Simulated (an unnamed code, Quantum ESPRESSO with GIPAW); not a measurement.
# Polymorphs of GaPO4 and their 31P parameters

All values are calculated: GIPAW with PBEsol, plane-wave PAW files from pslibrary 1.0.0 recipes, without spin-orbit coupling (Quantum ESPRESSO with GIPAW, a patched development version). Shifts follow from reference lines fitted to measured solids with this functional and these files. 31P: δ = (270.4 − σ) / 1.153, zero at H3PO4 85%, fitted to 9 measured values, from AlPO4, BPO4, CaP2H6O9, CsH2PO4, GaPO4, Li3PO4, Na2PHO4 and NH4H2PO4, with a scatter of 1.1 ppm r.m.s., on σ without the shape term. Kinds of site that fitted badly were split off after the misses were seen, so the scatter is that of the points kept. Spans are on the shift scale, from tensors without the shape term.

Some cells are computed entries of the Materials Project and may be hypothetical forms.

2 structures of GaPO4 from crystal databases, some of which may be hypothetical or stable only far from ambient conditions:

```csv
form,space group,atoms in the primitive cell,its edges (Å),geometry,P sites
A,I-4,6,"5.07, 5.07, 5.07",atoms relaxed,"PO4, Q4(4Ga) (1 atom)"
B,P3_121,18,"4.90, 4.90, 11.03",atoms relaxed,"PO4, Q4(4Ga) (3 atoms)"
```

One of them gives these 31P lines:

```csv
δ_iso (ppm),relative area,span (ppm)
-8.6,1,9.1
```

Simulated spectrum, 31P MAS at 15 kHz, 23.5 T (405.4 MHz), lines broadened by 1.2 ppm; rigid lattice, with dipolar and J couplings left out: a single narrow line at -8.6 ppm.

**Question.** Which form is it?

Form A (I-4). The calculated lines of all forms:

```csv
form,δ_iso (ppm),relative area,span (ppm)
A,-8.6,1,9.1
B,-11.9,1,15.8
```

What tells it apart: from B, the span (9 against 16 ppm).

Measured cost of this study's runs, whether or not they are used above (PBEsol, GaPO4), on shared hosts:

| program | run | atoms | k-mesh | cutoff | hardware | wall time |
| --- | --- | --- | --- | --- | --- | --- |
| unnamed code | SCF and fields at the nuclei | 6 | 5×5×5 | 420 eV | 4 threads of Intel Xeon Platinum 8488C (Sapphire Rapids) | 1.1 s |

Each time is that of one step. Some steps read the files of earlier runs, which need not all be listed here.

[Logs are printed without paths, hosts, clocks, repeated set-up lines and the standing remarks that a program may print on its own settings, such as how far it seeks lower states.]

[Hosts, paths, dates, database ids (printed as entryN), source tags and the programs' standing remarks are cut or masked in the printed files.]

[This study's Quantum ESPRESSO runs used a patched development version (8.0dev).]
